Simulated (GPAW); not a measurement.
## Energy-loss spectra of GaAs at finite momentum

What would EELS show for GaAs at finite q?

Main program and level: GPAW 26.7.0; DFT, RPBE, plane-wave PAW (GPAW data sets), scalar-relativistic, RPA, finite momentum transfer.

## (1) The structure

Symmetry: F-43m, No. 216, cubic system. Conventional cell: a = 5.654 Å, b = 5.654 Å, c = 5.654 Å, α = 90.00°, β = 90.00°, γ = 90.00°. As has 4 Ga at 2.45 Å nearest. Nearest to Ga lie 4 As at 2.45 Å. Farther neighbours are not listed.

As a file:

```cif
data_structure
_symmetry_space_group_name_H-M 'P 1'
_symmetry_Int_Tables_number 1
_cell_length_a 3.9978
_cell_length_b 3.9978
_cell_length_c 3.9978
_cell_angle_alpha 60.000
_cell_angle_beta 60.000
_cell_angle_gamma 60.000
_cell_volume 45.18
loop_
_atom_site_label
_atom_site_type_symbol
_atom_site_fract_x
_atom_site_fract_y
_atom_site_fract_z
_atom_site_occupancy
As1 As 0.75000 0.75000 0.75000 1
Ga2 Ga 0.00000 0.00000 0.00000 1
```

## (2) Ground state

First the ground state: is it a metal or has it a gap?

This step: DFT, RPBE, plane-wave PAW (GPAW data sets), scalar-relativistic, ground state (GPAW 26.7.0).

File gs.py:

```python
from ase import Atoms
from ase.dft.bandgap import bandgap
from gpaw import GPAW, PW, FermiDirac

atoms = Atoms(['As', 'Ga'],
              cell=[[0.00000000, 2.82685000, 2.82685000],
                    [2.82685000, 0.00000000, 2.82685000],
                    [2.82685000, 2.82685000, 0.00000000]],
              scaled_positions=[[0.75000000, 0.75000000, 0.75000000],
                                [0.00000000, 0.00000000, 0.00000000]],
              pbc=[True, True, True])
atoms.calc = GPAW(mode=PW(500), xc='RPBE', kpts={'size': (7, 7, 7), 'gamma': True},
                  occupations=FermiDirac(0.05), maxiter=150, txt='gs.txt')
print('energy (eV)', atoms.get_potential_energy())
print('Fermi level (eV)', atoms.calc.get_fermi_level())
print('valence electrons', atoms.calc.get_number_of_electrons())
print('gap (eV)', bandgap(atoms.calc, output=None)[0])
print('direct gap (eV)', bandgap(atoms.calc, direct=True, output=None)[0])
atoms.calc.write('gs.gpw')
```

Run with:

```
> OMP_NUM_THREADS=1 python gs.py
```

Numbers of over 12 decimals in the logs are rounded to 6 here.

The program printed:

```text
__  _  _
 | _ |_)|_||  |
 |__||  | ||/\| - 26.7.0

Versions:
  Python: 3.12.14
  ASE:    3.29.0
  Numpy:  2.5.5
  Scipy:  1.18.1
  Libxc:  7.0.0

Input parameters:
  mode=PW(ecut=500.0),
  kpts=MonkhorstPack(size=(7, 7, 7), gamma=True),
  maxiter=150,
  occupations=Occupations(name='fermi-dirac', width=0.05, fixmagmom=False),
  xc=XC(name='RPBE')

Diagonalizing LCAO Hamiltonian
Converting LCAO to pw mode

[...]
|          1 |         5.031 |     1.999 |
|          2 |         5.031 |     1.999 |
[...]
|          6 |         8.829 |     0.000 |
|          7 |         8.829 |     0.000 |

Gap: 0.709 eV
Transition (v -> c):
  (s=0, k=0, n=3, [0.00, 0.00, 0.00]) -> (s=0, k=0, n=4, [0.00, 0.00, 0.00])
No difference between direct/indirect transitions

--- standard output ---
energy (eV) -7.514760
Fermi level (eV) 5.413318
valence electrons 8.0
gap (eV) 0.708604
direct gap (eV) 0.708604
[key lines of the parts left out:]
Converged in 8 steps
Free energy:      -7.514764
dipole moment: (-10.915451, -10.915451, -10.915451)  # |e|*Ang
```

It took 5.5 s on 1 thread of Arm Neoverse V1, shared host; peak memory 0.13 GiB.

This step gave:

| Property | Result |
| --- | --- |
| energy | -7.515 eV |
| Fermi energy | 5.413 eV |
| gap on the k-mesh | 0.7086 eV |
| direct gap on the mesh | 0.7086 eV |
| electrons | 8 |

There is a gap, 0.71 eV on this mesh (points off the mesh can give less).

## (3) Bands for the response

The response needs many more empty bands than the density does.

This step: DFT, RPBE, plane-wave PAW (GPAW data sets), scalar-relativistic, bands at fixed density (GPAW 26.7.0).

File nscf.py:

```python
from ase.dft.bandgap import bandgap
from gpaw import GPAW, FermiDirac

calc = GPAW('gs.gpw').fixed_density(kpts={'size': (16, 16, 16), 'gamma': True}, nbands=34, convergence={'bands': 28},
                                    occupations=FermiDirac(0.001), txt='nscf.txt')
print('gap (eV)', bandgap(calc, output=None)[0])
print('direct gap (eV)', bandgap(calc, direct=True, output=None)[0])
print('top band over the Fermi level (eV)', min(calc.get_eigenvalues(kpt=k)[27] for k in range(len(calc.get_ibz_k_points()))) - calc.get_fermi_level())
calc.write('full.gpw', mode='all')
```

Run with:

```
> OMP_NUM_THREADS=1 python nscf.py
```

The program printed:

```text
Diagonalizing LCAO Hamiltonian
Converting LCAO to pw mode
convergence criteria:
- Maximum integral of absolute [eigenst]ate change: 4e-08 eV^2 / valence electron
maximum number of iterations: 150

SCF iterations
|iter     |      energy | eigst |  dens |
|iter:   1||             | +3.56 |       |
|iter:   2||             | +1.83 |       |
|iter:   3||             | -0.20 |       |
[...]
|iter:   7||             | -5.93 |       |
|iter:   8||             | -6.94 |       |
|iter:   9||             | -7.53c|       |
SCF steps: 9
  __  _  _
 | _ |_)|_||  |
 |__||  | ||/\| - 26.7.0

Versions:
  Python: 3.12.14
  ASE:    3.29.0
  Numpy:  2.5.5
  Scipy:  1.18.1
  Libxc:  7.0.0

Input parameters:
  mode=PW(ecut=500.0),
  convergence={'bands': 28},
  gpts=array([21, 21, 21]),
  kpts=MonkhorstPack(size=(16, 16, 16), gamma=True),
  maxiter=150,
  nbands=34,
  occupations=Occupations(name='fermi-dirac', width=0.001, fixmagmom=False),
  parallel={},
  xc=XC(name='RPBE')

--- standard output ---
gap (eV) 0.708604
direct gap (eV) 0.708604
top band over the Fermi level (eV) 27.890855
```

Elapsed: 1.9 min, on 1 thread; peak memory 0.26 GiB.

## (4) Loss at finite momentum

The inverse dielectric function at finite momentum is what electrons and inelastic X-rays measure.

This step: DFT, RPBE, plane-wave PAW (GPAW data sets), scalar-relativistic, RPA, finite momentum transfer (GPAW 26.7.0).

File eels.py:

```python
import numpy as np
from gpaw.response.df import DielectricFunction

df = DielectricFunction('full.gpw', frequencies={'type': 'nonlinear', 'domega0': 0.03, 'omega2': 8},
                        ecut=50,
                        eta=0.1,
                        nbands=28,
                        txt='df.txt')
for i, q_c in enumerate([[0.1250000000, 0.0000000000, 0.0000000000], [0.2500000000, 0.0000000000, 0.0000000000], [0.5000000000, 0.0000000000, 0.0000000000]]):
    df.get_eels_spectrum(xc='RPA', q_c=np.array(q_c), filename=f'eels_{i}.csv')
```

Run with:

```
> OMP_NUM_THREADS=1 python eels.py
```

The program printed:

```text
Using integrator: PointIntegrator
NonLinearFrequencyDescriptor(from 0.000 to 46.201 eV, 455 points)
Nonperiodic BCs:  [False False False]
Using integrator: PointIntegrator
NonLinearFrequencyDescriptor(from 0.000 to 46.201 eV, 455 points)
Nonperiodic BCs:  [False False False]

Calculating chi0 body with:
    Ground state adapter containing:
    Number of spins: 1
    Number of kpoints: 4096
    Number of irreducible kpoints: 145
    Number of completely occupied states: 4
    Number of partially occupied states: 4

    Linear response parametrization:
    q_c: [0.125, 0.0, 0.0]
    Number of frequency points: 455
    Planewave cutoff: 50.0
    Number of bands: 28
    Number of planewaves: 37
    Broadening (eta): 0.1

Integrating chi0 body.

Symmetries of q_c:
    Direct symmetries (Uq -> q): 6
    Indirect symmetries (TUq -> q): 0
In total 6 allowed symmetries.

816 groups of equivalent kpoints. 80.078125% reduction.

Integral kind: spectral function
```

Run time: 67 s. Hardware: 1 thread; peak memory 0.24 GiB.

This step gave:

```
centre of weight of the strongest loss peak in the window : 16.91 eV
```

The momentum lies along (-0.58, 0.58, 0.58); shown as far as the bands summed reach, 28 eV; sum at mesh points, not converged in k. The loss function −Im 1/ε(q,E) by energy loss; read off at these points:

```csv
energy loss (eV),q = 0.24 Å⁻¹,q = 0.48 Å⁻¹,q = 0.96 Å⁻¹
0.0,0,0,0
1.0,0.00135,9.7e-4,7.1e-4
2.0,0.00928,0.00294,0.00235
3.0,0.0338,0.0112,0.0101
4.0,0.0603,0.0404,0.0224
5.0,0.0751,0.0669,0.0452
6.0,0.111,0.0909,0.0827
7.0,0.113,0.118,0.0833
8.0,0.191,0.170,0.123
9.0,0.271,0.217,0.172
10.0,0.304,0.307,0.207
11.0,0.395,0.361,0.254
12.0,0.511,0.492,0.313
13.0,0.845,0.662,0.428
14.0,1.36,0.932,0.488
15.0,2.24,1.50,0.663
16.0,2.81,2.14,0.819
16.3,3.18,2.37,0.865
17.0,3.05,2.60,1.18
18.0,2.89,3.16,1.38
19.0,1.96,2.26,1.39
20.0,1.20,1.50,1.70
21.0,0.770,1.11,1.85
22.0,0.542,0.781,2.11
23.0,0.426,0.595,1.70
24.0,0.341,0.461,0.975
25.0,0.312,0.362,0.659
26.0,0.286,0.309,0.498
27.0,0.233,0.215,0.311
```

The loss function −Im 1/ε(q,E) (q = 0.24 Å⁻¹) has its highest peak at 16.3 eV.

## (5) Outcome

```json
{
  "centre of weight of the strongest loss peak in the window (loss at finite momentum, q = 0.24 per Å)": "16.9 eV"
}
```

In words: At q = 0.24 Å⁻¹ the loss function has distinct maxima near 16.3 eV and 17.8 eV. Heights and fine structure depend on the k-mesh and the broadening typed. The window ends at 28 eV, and stronger loss can lie above it. Excitons are missing, and the RPBE gap sets the onset of loss too low as a rule. Besides steps told in other documents, this task had 1 run with a known fault of program or setting; those not told in a step above aren't shown.

[Machine, clock and banner lines and Python warnings are left out of the logs.]

[Logs are printed without paths, hosts, clocks, repeated set-up lines and the standing remarks that a program may print on its own settings, such as how far it seeks lower states.]

[Hosts, paths, dates, database ids (printed as entryN), source tags and the programs' standing remarks are cut or masked in the printed files.]
